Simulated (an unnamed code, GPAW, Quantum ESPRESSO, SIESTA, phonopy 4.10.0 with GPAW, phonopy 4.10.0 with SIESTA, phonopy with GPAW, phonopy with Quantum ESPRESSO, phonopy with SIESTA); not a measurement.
# ZrO2 (Cubic zirconia): modes at Γ in several programs, part 3 of 3

Wanted: relaxed cell and Γ modes of ZrO2 (Cubic zirconia), from more than one program.

unnamed code; DFT PBE, scalar-relativistic, plane waves, PAW (first level; the others are named where they enter).

So far, highest optical zone-centre mode (no LO-TO term) (cm⁻¹): step 5 (linear response in the unnamed code, PBE) 549; step 8 (force constants by phonopy, Quantum ESPRESSO PBE (own cell)) 550; step 11 (force constants by phonopy, GPAW PBE) 518.

The database entry behind the starting cell differs from later determinations by our own check (about 0.5 % short), so it need not match the best structure at ambient conditions.

**12. Side by side: unnamed-code PBE and GPAW PBE 400**

Worked out from the results:

* root-mean-square difference: 22.37 cm⁻¹
* largest difference: 30.8 cm⁻¹

Optical modes, paired by symmetry label. Frequencies side by side, by row:

| q (reciprocal lattice) | mode | unnamed-code PBE (cm⁻¹) | GPAW PBE 400 (cm⁻¹) |
| --- | --- | --- | --- |
| 0 0 0 | 4 | 219.6 | 226.8 |
| 0 0 0 | 5 | 219.6 | 226.8 |
| 0 0 0 | 6 | 219.6 | 226.8 |
| 0 0 0 | 7 | 548.7 | 517.9 |
| 0 0 0 | 8 | 548.7 | 517.9 |
| 0 0 0 | 9 | 548.7 | 517.9 |

The largest difference on the solved modes is 30.8 cm⁻¹, 5.6 % of the first level's highest frequency, on a mode that goes from 549 to 518 cm⁻¹.

**13. Displaced cells, SIESTA PBE DZP**

Strictly confined atomic orbitals (DZP) keep the basis small; forces then carry an error of the basis and a ripple from the real-space grid.

This step: DFT PBE, numerical atomic orbitals (DZP), PseudoDojo norm-conserving pseudopotentials converted to PSML (SIESTA 5.4.2).

File forces.py:

```python
import os
import numpy as np
from ase.io import read, write
from ase.units import Rydberg
from ase.calculators.siesta import Siesta
from ase.calculators.siesta.parameters import Species
from glob import glob

def calculator(label):
    return Siesta(label='siesta', directory=label, command='mpirun -n 2 siesta < PREFIX.fdf > PREFIX.out', xc='PBE', basis_set='DZP',
                  energy_shift=0.005 * Rydberg, mesh_cutoff=800 * Rydberg, spin='non-polarized', pseudo_path=os.path.abspath('pseudo'), symlink_pseudos=True,
                  species=[Species(symbol=e, basis_set='DZP', pseudopotential=e + '.psml') for e in ['Zr', 'O']],
                  fdf_arguments={'kgrid.MonkhorstPack': ['8 0 0 0.0', '0 8 0 0.0', '0 0 8 0.0'], 'SCF.DM.Tolerance': 1e-6, 'MaxSCFIterations': 200, 'SCF.MustConverge': True,
                                 'ElectronicTemperature': '0.01 eV', 'SCF.Mixer.Weight': 0.2, 'SCF.Mixer.History': 8, 'Diag.ParallelOverK': True,
                                 'Grid.CellSampling': ['0.5 0.5 0.0', '0.5 0.0 0.5', '0.0 0.5 0.5']})

forces = []
for name in sorted(glob('POSCAR-*')):
    atoms = read(name, format='vasp')
    atoms.calc = calculator(name.replace('POSCAR', 'disp'))
    forces.append(atoms.get_forces())
    print(name, 'energy', round(atoms.get_potential_energy(), 6), 'eV  largest force', round(float(abs(forces[-1]).max()), 5), 'eV/A', flush=True)
np.save('forces.npy', np.array(forces))
```

File POSCAR:

```
Zr O 
 1.0000000000000000
    -2.5579041973000001    0.0000000000000000    2.5579041973000001
     0.0000000000000000    2.5579041973000001    2.5579041973000001
    -2.5579041973000001    2.5579041973000001    0.0000000000000000
 Zr  O  
   1   2
Direct
 -0.0000000000000000  0.0000000000000000 -0.0000000000000000
  0.7500000000000001  0.7500000000000001  0.7500000000000000
  0.2500000000000000  0.2500000000000000  0.2500000000000000
```

File displace.py:

```python
import phonopy
from phonopy.interface.calculator import read_crystal_structure, write_supercells_with_displacements

cell, info = read_crystal_structure('POSCAR', interface_mode='vasp')
ph = phonopy.Phonopy(cell, supercell_matrix=[1, 1, 1], primitive_matrix='P')
ph.generate_displacements(distance=0.02)
write_supercells_with_displacements('vasp', ph.supercell, ph.supercells_with_displacements)
ph.save('phonopy_disp.yaml')
print(len(ph.supercells_with_displacements), 'displaced supercells of', len(ph.supercell), 'atoms')
```

Started as:

```console
> python displace.py
> python forces.py
```

What it wrote:

```text
POSCAR-001 energy -2282.121269 eV  largest force 0.08545 eV/A
POSCAR-002 energy -2282.120304 eV  largest force 0.155 eV/A
```

Numbers from this step:

| Property | Result |
| --- | --- |
| net force left over, by displaced cell | 0.00113, 3.60e-4 eV/Å |

The largest force components lie between 0.085 and 0.15 eV/Å.

**14. From forces to phonons, SIESTA PBE DZP**

File phonons.py:

```python
import numpy as np
import phonopy

ph = phonopy.load('phonopy_disp.yaml', produce_fc=False, is_nac=False)
f = np.load('forces.npy')
ph.forces = f - f.mean(axis=1, keepdims=True)
ph.produce_force_constants()
ph.symmetrize_force_constants()
ph.run_qpoints([[0, 0, 0]])
print('THz', np.round(ph.qpoints.frequencies[0], 3))
ph.set_irreps([0, 0, 0], degeneracy_tolerance=0.05)
ph.show_irreps()
```

Started as:

```console
> python phonons.py
```

What it wrote:

```text
THz [-0.     0.     0.     7.917  7.917  7.917 16.987 16.987 16.987]

-------------------------------
  Irreducible representations
-------------------------------
q-point: [0. 0. 0.]
Point group: m-3m
Point group at q-point: m-3m

Original rotation matrices:

     1         2         3         4         5         6
 --------  --------  --------  --------  --------  --------
  1  0  0  -1  0  0   1  1  1  -1 -1 -1   0  1  0   0 -1  0
  0  1  0   0 -1  0   0  0 -1   0  0  1   1  0  0  -1  0  0
  0  0  1   0  0 -1  -1  0  0   1  0  0  -1 -1 -1   1  1  1

     7         8         9        10        11        12
 --------  --------  --------  --------  --------  --------
[...]
13        14        15        16        17        18
 --------  --------  --------  --------  --------  --------
[...]
37        38        39        40        41        42
[...]
43        44        45        46        47        48
[...]
Transformation matrix:

-0.500  0.000 -0.500
 0.000  0.500  0.500
 0.500  0.500  0.000

[...]
C4        S4       C4^2       sgh       C2        sgd
[...]
C4^2       sgh       C2        sgd       C3        S6
[...]
C2        sgd       C3        S6        C4        S4
[...]
C3        S6        C2        sgd       C3        S6
[...]
C4        S4        C3        S6        C4        S4
[...]
C3        S6        C2        sgd       C3        S6
 --------  --------  --------  --------  --------  --------
[...]
C2        sgd       C3        S6        C4        S4
 --------  --------  --------  --------  --------  --------
[...]
0  0 -1   0  0  1   0  0 -1   0  0  1   0  0 -1   0  0  1
  0 -1  0   0  1  0  -1  0  0   1  0  0   0  1  0   0 -1  0

Character table:

  1 (   0.000): T1u
    ( 3,   0.0) ( 3, 180.0) ( 1,   0.0) ( 1, 180.0) ( 1, 180.0) ( 1,   0.0)
    ( 1,   0.0) ( 1, 180.0) ( 1, 180.0) ( 1,   0.0) ( 1, 180.0) ( 1,   0.0)
    ( 1, 180.0) ( 1,   0.0) ( 1, 180.0) ( 1,   0.0) ( 0,   0.0) ( 0,   0.0)
[...]
4 (   7.917): T1u
[...]
7 (  16.987): T2g
[...]
( 0,   0.0) ( 0,   0.0) ( 1,   0.0) ( 1,   0.0) ( 0,   0.0) ( 0,   0.0)
    ( 1,   0.0) ( 1,   0.0) ( 0,   0.0) ( 0,   0.0) ( 1, 180.0) ( 1, 180.0)
```

Worked out from the results:

```yaml
highest_optical_zone_centre_mode_no_lo_to_term: 566.6 cm⁻¹
lowest_optical_zone_centre_mode: 264.1 cm⁻¹
```

No LO-TO term; unit eigenvectors of the mass-weighted matrix. Modes at Γ, with each element's share of the kinetic energy:

| mode | frequency (cm⁻¹) | symmetry | Zr % | O % |
| --- | --- | --- | --- | --- |
| 1 | 0.0 | T1u | 74 | 26 |
| 2 | 0.0 | T1u | 74 | 26 |
| 3 | 0.0 | T1u | 74 | 26 |
| 4 | 264.1 | T1u | 26 | 74 |
| 5 | 264.1 | T1u | 26 | 74 |
| 6 | 264.1 | T1u | 26 | 74 |
| 7 | 566.6 | T2g | 0 | 100 |
| 8 | 566.6 | T2g | 0 | 100 |
| 9 | 566.6 | T2g | 0 | 100 |

Displacements in mode 5 (264.1 cm⁻¹), the largest set to 1:
```
Zr1  0.00  0.00 -0.35
O2   0.00  0.00  1.00
O3   0.00  0.00  1.00
```

Displacements in mode 7 (566.6 cm⁻¹), the largest set to 1:
```
Zr1  0.00  0.00  0.00
O2   0.92 -0.62 -1.00
O3  -0.92  0.62  1.00
```

The highest optical mode goes from 549 cm⁻¹ in the first level to 567 cm⁻¹ in the same cell.

**15. Side by side: unnamed-code PBE and SIESTA PBE DZP**

Numbers from this step:

```
root-mean-square difference : 33.92 cm⁻¹
largest difference          : 44.5 cm⁻¹
```

Optical modes, paired by symmetry label. Frequencies side by side, by row:

| q (reciprocal lattice) | mode | unnamed-code PBE (cm⁻¹) | SIESTA PBE DZP (cm⁻¹) |
| --- | --- | --- | --- |
| 0 0 0 | 4 | 219.6 | 264.1 |
| 0 0 0 | 5 | 219.6 | 264.1 |
| 0 0 0 | 6 | 219.6 | 264.1 |
| 0 0 0 | 7 | 548.7 | 566.6 |
| 0 0 0 | 8 | 548.7 | 566.6 |
| 0 0 0 | 9 | 548.7 | 566.6 |

The largest difference on the solved modes is 44.5 cm⁻¹, 8.1 % of the first level's highest frequency, on a mode that goes from 220 to 264 cm⁻¹.

**16. The ladder**

Results are set side by side.

Optical modes at the zone centre, no LO-TO term. Levels:

| level | volume (Å³/atom) | highest (cm⁻¹) | median (cm⁻¹) | lowest optical (cm⁻¹) | imaginary modes | CPU time (s) |
| --- | --- | --- | --- | --- | --- | --- |
| unnamed-code PBE | 11.16 | 548.7 | 384.2 | 219.6 | 0 | 18.6 |
| Quantum ESPRESSO PBE GBRV ultrasoft 45 (own cell) | 11.16 | 549.8 | 384.5 | 219.2 | 0 | – |
| GPAW PBE 400 | 11.16 | 517.9 | 372.4 | 226.8 | 0 | – |
| SIESTA PBE DZP | 11.16 | 566.6 | 415.4 | 264.1 | 0 | – |

The highest mode spans 517.9 to 566.6 cm⁻¹ over the rows.

**17. Summary of results**

| Quantity | Value |
| --- | --- |
| space group after relaxation | Fm-3m |
| volume per atom | 11.2 Å³ |
| gap on the k-mesh | 3.32 eV |
| highest and lowest optical mode, unnamed-code PBE | 549 and 220 cm⁻¹ |
| highest and lowest optical mode, Quantum ESPRESSO PBE GBRV ultrasoft 45 (own cell) | 550 and 219 cm⁻¹ |
| highest and lowest optical mode, GPAW PBE 400 | 518 and 227 cm⁻¹ |
| highest and lowest optical mode, SIESTA PBE DZP | 567 and 264 cm⁻¹ |
| highest optical zone-centre mode (no LO-TO term) (first level) | 548.7 cm⁻¹ |

**Reading.** With unnamed-code PBE the optical modes of ZrO2 (Cubic zirconia) at the zone centre run from 220 to 549 cm⁻¹, so it is stable at Γ. Without the LO-TO term the highest polar mode is the transverse one. In the first level's cell, GPAW PBE 400 misses unnamed-code PBE by 4.1 %, and SIESTA PBE DZP, the farthest, misses it by 6.2 % of its highest frequency (root mean square). Each in its own relaxed cell, Quantum ESPRESSO PBE GBRV ultrasoft 45 misses unnamed-code PBE by 0.15 % of its highest frequency (root mean square). Of the further levels Quantum ESPRESSO PBE GBRV ultrasoft 45 (own cell) and GPAW PBE 400 stand closest, 4.2 % apart by the same measure. Where modes are paired by rank, a crossing of modes can hide larger changes than these shares show. No row of the table has an imaginary mode at the zone centre; other wavevectors were not solved. No LO-TO term was added to the displaced-cell results, so polar modes near Γ lack their splitting. These are harmonic frequencies at zero temperature: anharmonic shifts and linewidths and thermal expansion are left out.

[Host names and launcher messages were left out of these logs when they were recorded.]

[Logs are printed without paths, hosts, clocks, repeated set-up lines and the standing remarks that a program may print on its own settings, such as how far it seeks lower states.]

[Hosts, paths, dates, database ids (printed as entryN), source tags and the programs' standing remarks are cut or masked in the printed files.]

[This study's Quantum ESPRESSO runs used version 7.5.]
